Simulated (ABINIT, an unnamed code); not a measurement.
Planning a run of ABINIT 10.8.3 on CsPbF3 (Pm-3m). The input:

```
acell 3*1.0 Angstrom
rprim 
  4.774800000000 0.000000000000 0.000000000000
  0.000000000000 4.774800000000 0.000000000000
  0.000000000000 0.000000000000 4.774800000000
ntypat 3
znucl 55 82 9
natom 5
typat 1 2 3 3 3
xred 
  0.500000000000 0.500000000000 0.500000000000
  0.000000000000 0.000000000000 0.000000000000
  0.500000000000 0.000000000000 0.000000000000
  0.000000000000 0.500000000000 0.000000000000
  0.000000000000 0.000000000000 0.500000000000
pp_dirpath "pseudos"
pseudos "Cs.upf, Pb.upf, F.upf"
ecut 36
ngkpt 4 4 4
nshiftk 1
shiftk 0 0 0
kptopt 1
chksymbreak 0
istwfk *1
occopt 1
irdwfk 1
optdriver 4
nband 94
gwcalctyp 0
ecutsigx 36
symsigma 1
nkptgw 2
kptgw 
  0.5000000000 0.5000000000 0.5000000000
  0.0000000000 0.0000000000 0.0000000000
bdgw 
  19 25
  20 25
ecuteps 4.2
irdscr 1
ppmodel 1
indata_prefix "in"
outdata_prefix "out"
tmpdata_prefix "tmp"
```

```sh
OMP_NUM_THREADS=1 mpirun -n 4 abinit run.abi > log
```

Question: Estimate wall time and host memory on 4 MPI ranks of Arm Neoverse V2, shared host.

It took 17 s; on shared hardware allow 8.4 s to 34 s. Peak host memory was 1.6 GiB.

[Paths, hosts, dates, memory and timing lines, banners, echoed tables and standing remarks are left out of the program output.]

[Logs are printed without paths, hosts, clocks, repeated set-up lines and the standing remarks that a program may print on its own settings, such as how far it seeks lower states.]

[Runs of the session that timed out or met a known fault of the program may be left out.]

[Hosts, paths, dates, database ids (printed as entryN), source tags and the programs' standing remarks are cut or masked in the printed files.]

[G0W0 gaps are taken among the corrected bands and points alone; a level outside them can change the order at an edge.]

[Where the unnamed code stands beside ABINIT at settings called matched, ABINIT's density can come from a denser mesh and the files from another edition; pairs whose starting gaps differed by over 0.03 eV were left out, so agreement reads better than it is.]
